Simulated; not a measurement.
# Cl_N in GaN (P6_3mc), charge 0, part 2 of 2

One charge state (0) of a substitutional impurity in GaN (P6_3mc), run in a cell of 72 host atoms with 1 N taken out and 1 Cl put in.

Plane-wave PAW DFT, r2SCAN; relaxation and single points of a defect supercell.

So far: Set-up; Relaxation, r2SCAN.

## (3) Single point

Level of this step: plane-wave PAW DFT, r2SCAN; single point of a neutral defect supercell on the structure relaxed with r2SCAN; PAW set soft_1.

Defect states can disperse in a cell of this size, so the energy is taken again at a 2×2×2 shifted mesh, on the relaxed structure. This run also reports how far each state near the gap is spread, and the spin density at the nuclei.

The sampling is now a 2×2×2 shifted mesh.

Input file q0_M2.point/input.yaml:

```yaml
crystal:
  checkpoint: "../q0_M2.relax.run"
  host: checkpoint
basis:
  ecutwfc: 500
  xc_grid: 2
hamiltonian:
  xc: r2scan
  pseudopotentials: { kind: paw, paw: { folder: soft_1 } }
kpoints:
  mp_grid: { grid: [2, 2, 2], shift: [0.5, 0.5, 0.5] }
magnetization:
  spin_polarized: true
  initial_magnetization: 2
  spin_locking: { lock_magnetization: hard }
scf:
  occupations: { method: fermi_dirac, width: 0.01 }
  max_iter: 60
output:
  forces: true
  eigenvalues: true
  charged_corrections:
    epsilon: [5.83, 5.83, 6.02]
    static_epsilon: [10.1, 10.1, 11.19]
    defect_position: [0.555556, 0.444444, 0.437947]
  eigenstates: { localisation: true }
  populations: true
  efg: {}
  band_densities: [{ bands: [v1, v1] }, { bands: [c1, c1] }]
  write_density: true
  write_potential: true
  volumetric_format: npy
checkpoint:
  read: "../q0_M2.relax.run"
  write: "../q0_M2.point.run"
  compress: false
  write_wavefunctions: false
  write_every: 100000
```

Launch:

```
$ dft run input.yaml --threads 4 --pin off --max-ram 15073MiB --backend cpu --events-out ev --progress --plain --runs-dir out
```

Numbers of over 12 decimals in the logs are rounded to 6 here.

Output:

```text
[...]
crystal.checkpoint: the structure is that of <dir>, a `relax` run, at its step 9: its result, under r2scan at a charge of 0 e; 72 atoms read, 0 with a starting moment; crystal.structure_sha256 for this input is
[...]
Crystal: 72 atoms, lattice volume = 818.845 Å³
Basis set: ecut = 500 eV, 20899 PW (Γ), exchange–correlation on 144×144×160 points (8 copies of the dense FFT grid, shifted against one another)
Bands: 398, of which v1, the nominal top of the filled ones, is band 325 counted from 1 (324 counted from 0)
Symmetry: 1 space group operations
[...]
k-points: 4 of 8 (time reversal used)
[...]
Stability of the state it starts from, as read at its close in the collinear treatment: not read, because the mixer in use, unlike msr1, does not test its closes by its own steps (another_mixer); its run was given moments
Starting moments: Σ|m| = 2 μB on 72 of 72 sites; this step starts from the density that it was given
[...]
SCF iter  11: F=-151042.325423 eV  HF=-151042.325423 eV  |F-HF|=8.15e-10  |Δ(HF+E_count)|=   3.78e-9  Δρ=6.53e-7 (↑6.44e-7 ↓6.53e-7)  dr2=7.13e-9  dr2_τ=6.54e-11  dr2_m=2.58e-10  M=2.000 μB ∫|m|=2.177 μB  ethr=5.75e-12  ⟨swp⟩=6.2  Hψ=16218  notcnv=0
SCF 1 converged in 11 iterations: F = -151042.325423 eV  dr2 = 7.13e-9
[...]
this state was not tested for a lower state beside it, because the mixer in use, unlike msr1, does not test its closes by its own steps (another_mixer; see scf.mixing.algorithm and scf.lower_state_search)
SCF converged after 11 iterations
Magnetization: 2.0000 μB (326.0000 up, 324.0000 down)
Absolute magnetization: 2.1132 μB (∫|ρ↑−ρ↓|, with the PAW one-centre terms)
[...]
Per-site moments (μB) at R_I (Å): [(0.00302261, 0.800235), (0.00343665, 0.798914), (0.023186, 0.785950), [... 69 left out ...]
Free energy (F): -151042.325423 eV
[...]
Internal energy: -151042.325423 eV  (E = F + TS)
E sigma→0 (E₀):  -151042.325423 eV
Fermi energy:    13.128361 (↑ 13.701641, ↓ 11.147775) eV
[...]
--- Forces (eV/Å), atoms counted from 1 ---
  atom   1  Ga    -0.01936794     0.00655835    -0.01699304
  atom   2  Ga    -0.01785425    -0.00676304     0.00506623
  [... 23 atoms left out ...]
  atom  26  Ga     0.01935232     0.02393586    -0.00737175
  atom  27  N     -0.05774483    -0.03839906     0.02182173
  [... 5 atoms left out ...]
  atom  33  Ga     0.00130265     0.00223245    -0.01595087
  atom  34  Ga     0.06897454    -0.01428918    -0.00274225
  atom  35  Cl    -0.08961526    -0.05748087    -0.02791581
  [... 1 atom left out ...]
  atom  37  Ga    -0.00163983     0.03365475     0.02605971
  [... 5 atoms left out ...]
  atom  43  N     -0.05448171    -0.04740304     0.00782706
  [... 14 atoms left out ...]
  atom  58  Ga     0.03152772     0.06317891     0.00384218
  atom  59  N     -0.01556340    -0.02043977     0.03641770
  [... 7 atoms left out ...]
  atom  67  N      0.04236048    -0.00132837     0.04900557
  [... 5 atoms left out ...]
  max |Σ_I F_I| component: 7.25e-3 eV/Å
--- PAW observables at the nuclei: V_zz in 10²¹ V/m², potentials from the cell's mean, atoms counted from 1 ---
  [... 50 lines on atoms farther from the defect left out ...]
  atom  26  Ga V_zz =   +19.248863   η = 0.0286   by run symmetry: allowed
            electrostatic potential = -4134.752609 V   contact ρ = 191352.978666 e/Å³   contact ρ_s (e/Å³): all electrons +1.953721, valence +1.925774
  atom  27  N  V_zz =    +1.168436   η = 0.2488   by run symmetry: allowed
[...]
atom  33  Ga V_zz =   +19.869811   η = 0.0250   by run symmetry: allowed
[...]
atom  34  Ga V_zz =   +19.482579   η = 0.0410   by run symmetry: allowed
[...]
atom  35  Cl V_zz =    -9.175666   η = 0.1313   by run symmetry: allowed
[...]
atom  37  Ga V_zz =    -3.565631   η = 0.6700   by run symmetry: allowed
[...]
atom  43  N  V_zz =    +1.182378   η = 0.2379   by run symmetry: allowed
[...]
atom  58  Ga V_zz =    +5.554184   η = 0.6718   by run symmetry: allowed
[...]
atom  59  N  V_zz =    +0.727929   η = 0.9321   by run symmetry: allowed
[...]
atom  67  N  V_zz =    +0.700290   η = 0.9596   by run symmetry: allowed
[...]
--- Band table (eV; the first three rows and the last of 8) ---
[...]
[... further k-points left out ...]
--- Löwdin populations: 72 sites ---
  site symbol       q [e]    m [muB]
     0     Ga     12.1590     0.0178
     1     Ga     12.1539     0.0147
  [... 23 atoms left out ...]
    25     Ga     12.2108     0.0349
    26      N      5.8168     0.0232
  [... 5 atoms left out ...]
    32     Ga     12.1948     0.0216
    33     Ga     12.2096     0.0325
    34     Cl      6.9191     0.0723
  [... 1 atom left out ...]
    36     Ga     12.1755     0.0389
  [... 5 atoms left out ...]
    42      N      5.8171     0.0225
  [... 14 atoms left out ...]
    57     Ga     12.4906     0.4887
    58      N      5.8103     0.0576
  [... 7 atoms left out ...]
    66      N      5.8090     0.0513
  [... 5 atoms left out ...]
  spilling = 0.001849 (of n_electrons = 650.000000)
--- Band densities, each state counted as filled ---
  window                                       electrons  max residual (eV)  cut levels
  bands: [v1, v1]                    1.000000 + 1.000000             1.1e-4           0
  bands: [c1, c1]                    1.000000 + 1.000000             1.3e-4           0
```

It took 3.9 min on 4 threads of Intel Xeon 6975P-C (Granite Rapids), shared host; peak memory 8.1 GiB.

In the SCF lines HF is the Harris–Foulkes energy and dr2 the Hartree energy of the density residual, in eV; the loop may stop once dr2 is under the threshold and the program's other checks hold. Hψ counts applications of the Hamiltonian.

Under r2SCAN at a 2×2×2 shifted mesh the largest force component on this structure is 0.09 eV/Å.

From eigenstates.tsv, first k-point; energies on the run's zero. The participation number counts the atoms that a state is spread over, of 72; bands count from 0.

```
spin  band  energy (eV)  occupation  participation  largest share on  share
down   318        8.943        1.00           38.4               N71   0.05
down   319        8.983        1.00           41.7               N31   0.05
down   320        9.045        1.00           44.5               N64   0.04
down   321        9.050        1.00           38.8               N44   0.05
down   322        9.274        1.00           44.3               N71   0.04
down   323        9.318        1.00           44.5               N63   0.03
down   324       13.419        0.00           64.9              Ga58   0.03
down   325       14.005        0.00           22.6              Ga58   0.16
down   326       14.145        0.00           52.5              Ga34   0.06
down   327       14.263        0.00           54.3              Ga58   0.06
down   328       14.378        0.00           46.5              Ga26   0.08
  up   320        8.999        1.00           44.4               N64   0.04
  up   321        9.014        1.00           38.3               N44   0.05
  up   322        9.230        1.00           44.4               N71   0.04
  up   323        9.278        1.00           44.3               N23   0.03
  up   324       12.839        1.00            7.2              Ga58   0.31
  up   325       13.448        1.00           59.0              Ga58   0.04
  up   326       14.025        0.00           48.4              Ga26   0.06
  up   327       14.126        0.00           56.5              Ga34   0.04
  up   328       14.293        0.00           44.6              Ga26   0.08
  up   329       14.429        0.00           44.8              Ga34   0.08
  up   330       14.597        0.00           49.0              Ga34   0.06
```

Under r2SCAN at the first k-point of a 2×2×2 shifted mesh, the highest filled state is spin up, spread over 59 of 72 atoms, and the lowest empty one, 0.03 eV below it, is spin down, spread over 65 of 72 atoms.

Löwdin populations of the atoms near the centre, and their excess over far atoms of the same element, which can also hold differences between inequivalent host sites (the log counts sites from 0):

```csv
atom,distance from the centre (Å),electrons,excess
Cl35,0.48,6.919,-
Ga58,2.09,12.491,0.334
Ga26,2.33,12.211,0.054
Ga34,2.34,12.210,0.053
Ga33,2.53,12.195,0.038
N67,3.16,5.809,-0.015
N59,3.18,5.810,-0.013
N27,3.19,5.817,-0.007
```

The largest moments in the atoms' spheres: N64 0.12, Ga58 0.10, Cl35 0.09, N59 0.05, N67 0.05, N32 0.02 μB.

Contact couplings A = (2/3) μ0 ge μB gN μN ρs / (2S h), for each element's most abundant magnetic isotope:

| atom | isotope | distance from the centre (Å) | contact spin density (e/Å³) | A (MHz) |
| --- | --- | --- | --- | --- |
| Ga58 | 69Ga | 2.09 | 21.0 | 1672.7 |
| Ga26 | 69Ga | 2.33 | 1.95 | 155.7 |
| Ga34 | 69Ga | 2.34 | 1.78 | 142.0 |
| Ga37 | 69Ga | 3.21 | 1.60 | 127.3 |
| Ga2 | 69Ga | 3.76 | 1.09 | 87.2 |
| Cl35 | 35Cl | 0.48 | 2.46 | 80.0 |
| Ga33 | 69Ga | 2.53 | 0.873 | 69.6 |
| Ga1 | 69Ga | 3.74 | 0.838 | 66.8 |
| Ga29 | 69Ga | 4.57 | 0.834 | 66.4 |
| Ga45 | 69Ga | 4.57 | 0.815 | 65.0 |

Spin density in the ac plane at fractional y = 0.444, through the centre, with atoms of Ga and N and Cl within 0.45 Å of it.

Ten even steps from '_' (-0.01 e/Å³) to '@' (0.13 e/Å³), each cell a mean:
```
__________......__________........____________......__
__________..::..__________..::::..__________..::::..__
__________....______________....______________......__
______________________________________________________
________________________......________________________
________________________....__________________________
______________________________________________________
______________________________..______________________
____________________________..........________________
____________________________..::--====--::..__________
______________________________..==##@@%%++::__________
__________..____________________::**@@@@++..__....____
..______..::::..________..::::____--****--__::##--....
....____..::::..__________::----..__::::..__--%%----..
....______....______....::..::==::____..____..........
..________________....::::..__....__________________..
____________________........__________________________
________________________..____________________________
______________________________________________________
______________________________________________________
________________________________..____________________
____________________________......____________________
______________________________________________________
______________________________________________________
```
Columns run along a (9.5 Å), rows up along c (10.4 Å). Atoms in or near the plane, at fractional coordinates: Ga at (0.22, 0.25), N at (0.21, 0.44), Ga at (0.22, 0.75), N at (0.22, 0.94), Ga at (0.55, 0.19), Cl at (0.51, 0.41), Ga at (0.56, 0.75), N at (0.56, 0.94), Ga at (0.89, 0.25), N at (0.89, 0.44), Ga at (0.90, 0.76), N at (0.89, 0.94).

Valence density in the ac plane at fractional y = 0.444, through the centre, with atoms of Ga and N and Cl within 0.45 Å of it. It is the smooth field of the valence electrons, not physical close to the nuclei.

Values in e/Å³, 13 rows by 16 columns, each cell a mean:
```
 0  0  1  3  2  0  0  1  3  3  1  0  0  2  3  1
 0  0  1  2  1  0  0  0  1  1  0  0  0  1  2  1
 0  0  1  8  3  0  0  0  3  6  0  0  0  2 11  2
 0  0  1 15  5  0  0  0  8 14  1  0  0  2 15  2
 0  0  0  0  0  0  0  0  0  0  0  0  0  0  0  0
 0  0  0  0  0  0  0  0  0  0  0  0  0  0  0  0
 0  0  1  2  1  0  0  1  1  1  0  0  0  1  2  1
 0  0  1  3  2  0  0  1  1  1  0  0  0  2  3  1
 0  0  0  1  1  0  0  1  1  1  0  0  0  1  1  0
 0  0  1 21  6  0  0  0  2  2  0  0  0  5 22  2
 0  0  0  2  1  0  0  1 13 15  1  0  0  1  2  1
 0  0  0  0  0  0  0  0  0  1  0  0  0  0  0  0
 0  0  0  1  0  0  0  0  1  1  0  0  0  0  1  0
```
Columns run along a (9.5 Å), rows up along c (10.4 Å). Atoms in or near the plane, at fractional coordinates: Ga at (0.22, 0.25), N at (0.21, 0.44), Ga at (0.22, 0.75), N at (0.22, 0.94), Ga at (0.55, 0.19), Cl at (0.51, 0.41), Ga at (0.56, 0.75), N at (0.56, 0.94), Ga at (0.89, 0.25), N at (0.89, 0.44), Ga at (0.90, 0.76), N at (0.89, 0.94).

Electrostatic potential energy in the ac plane at fractional y = 0.444, through the centre, with atoms of Ga and N and Cl within 0.45 Å of it. With pseudopotentials it is smooth inside the atoms' cores, unlike the true potential.

Values in eV, 13 rows by 16 columns, each cell a mean:
```
  7   7  -1 -29 -15   8   5   7 -24 -26   6   6   7 -10 -30  -6
 12  13   8  -9   1  12  12  12  -2  -4  11  12  12   5  -8   6
  9  11   5  24  12   8  12   6  14  19   5  12  10   9  26   9
  9  10   7  32  17   7  11   5  24  32   5  11   9  11  31  11
 12  12  10   6   7  12  13  12   6   6  10  13  12   9   6   9
  8   8  12  13  12   9  10  12  12  13  12   8   8  12  13  12
  3   4   4 -12   0   8   7   2  -7   4  10   5   7   0 -12   4
 11  11  -1 -26  -8  12   9 -19 -31 -18  10  12  12  -9 -26  -1
 12  13   7   5   5  11  12   2 -11   1  12  13  12   6   5   7
 10  10   8  39  24   6  12   7   9  10   6  12   7  20  40  11
 11  11   6  13   7   9  11   4  32  34   4  11  10   6  13   6
 12  12  12  11  12  12  12   8   5   5   8  11  12  12  12  12
  5   4  10   8  11   8   5   9   8   7  10   5   7  10   7  10
```
Columns run along a (9.5 Å; values clipped at the 3rd and 97th percentile), rows up along c (10.4 Å). Atoms in or near the plane, at fractional coordinates: Ga at (0.22, 0.25), N at (0.21, 0.44), Ga at (0.22, 0.75), N at (0.22, 0.94), Ga at (0.55, 0.19), Cl at (0.51, 0.41), Ga at (0.56, 0.75), N at (0.56, 0.94), Ga at (0.89, 0.25), N at (0.89, 0.44), Ga at (0.90, 0.76), N at (0.89, 0.94).

From the caveats of place-levels on the r2SCAN run of this state at a 2×2×2 shifted mesh, each cut to its opening words:

- charge 0 (2 μB): its displacements don't fall off away from the defect: farther atoms stand 0.03 Å off the host's places
- charge 0 (2 μB): its moments are held at its close (magnetization.spin_locking), by a field of 0.319 eV a Bohr magneton, and its energy and levels are of the state that this [...]
- charge 0 (2 μB): flagged: stability check not made

## (4) What came out

```
charge                                                                 : 0
total moment                                                           : 2.00 μB, locked in the input
energy over the lowest state of this charge, uncorrected               : 0.77 eV
energy gained in the first finished relaxation of this state as set up : 7.72 eV, from the randomly displaced start
largest displacement from the ideal sites                              : 0.58 Å
neighbours of Cl35                                                     : Ga 2.28, Ga 2.30, Ga 2.30, Ga 2.56, N 2.94, N 2.95, N 2.96, N 2.97 Å
move of Cl35 off its site                                              : 0.48 Å
highest filled state at the first k-point                              : spin up, spread over 59 of 72 atoms
lowest empty state at the first k-point                                : 0.03 eV below it, spin down, spread over 65 of 72 atoms
```

**Reading.** At charge 0 the cell relaxes by 7.72 eV from its start (a figure that depends in part on that start) in its first finished relaxation; after the last one (r2SCAN) atoms stand up to 0.58 Å from the ideal sites; at the first k-point the highest filled state is spread over 59 of 72 atoms and the lowest empty one lies 0.03 eV below it. place-levels (r2SCAN) holds charge 0 at 0 μB (lowest) and 2 μB (0.77 eV over the lowest), and puts (+1/0) at 2.41 eV (with band filling) and (0/−1) at 3.58 eV (with band filling) above the valence top, with a gap of 2.35 eV. Another run of this charge, with another spin or start, lies 0.77 eV lower under r2SCAN at a 2×2×2 shifted mesh, so this is not the ground state. The energy fell by 7.724 eV from the randomly displaced start; against the sites as typed, Ga33 ends farthest off, by 0.58 Å, once the mean shift is taken out. Under r2SCAN the spin or a carrier reads as spread out; as far as it is, those hyperfine couplings shrink as the cell grows and aren't those of a centre alone. Limits: r2SCAN makes the gap too small and tends to spread out bound carriers.

[Logs are printed without paths, hosts, clocks, repeated set-up lines and the standing remarks that a program may print on its own settings, such as how far it seeks lower states.]

[Hosts, paths, dates, database ids (printed as entryN), source tags and the programs' standing remarks are cut or masked in the printed files.]

[A defect's name tells the site on which it was built; relaxed atoms can leave that site.]

[For some hosts the program warned that the k-mesh of the response run may be too coarse for force constants and the static dielectric constant; such warnings are not shown here.]
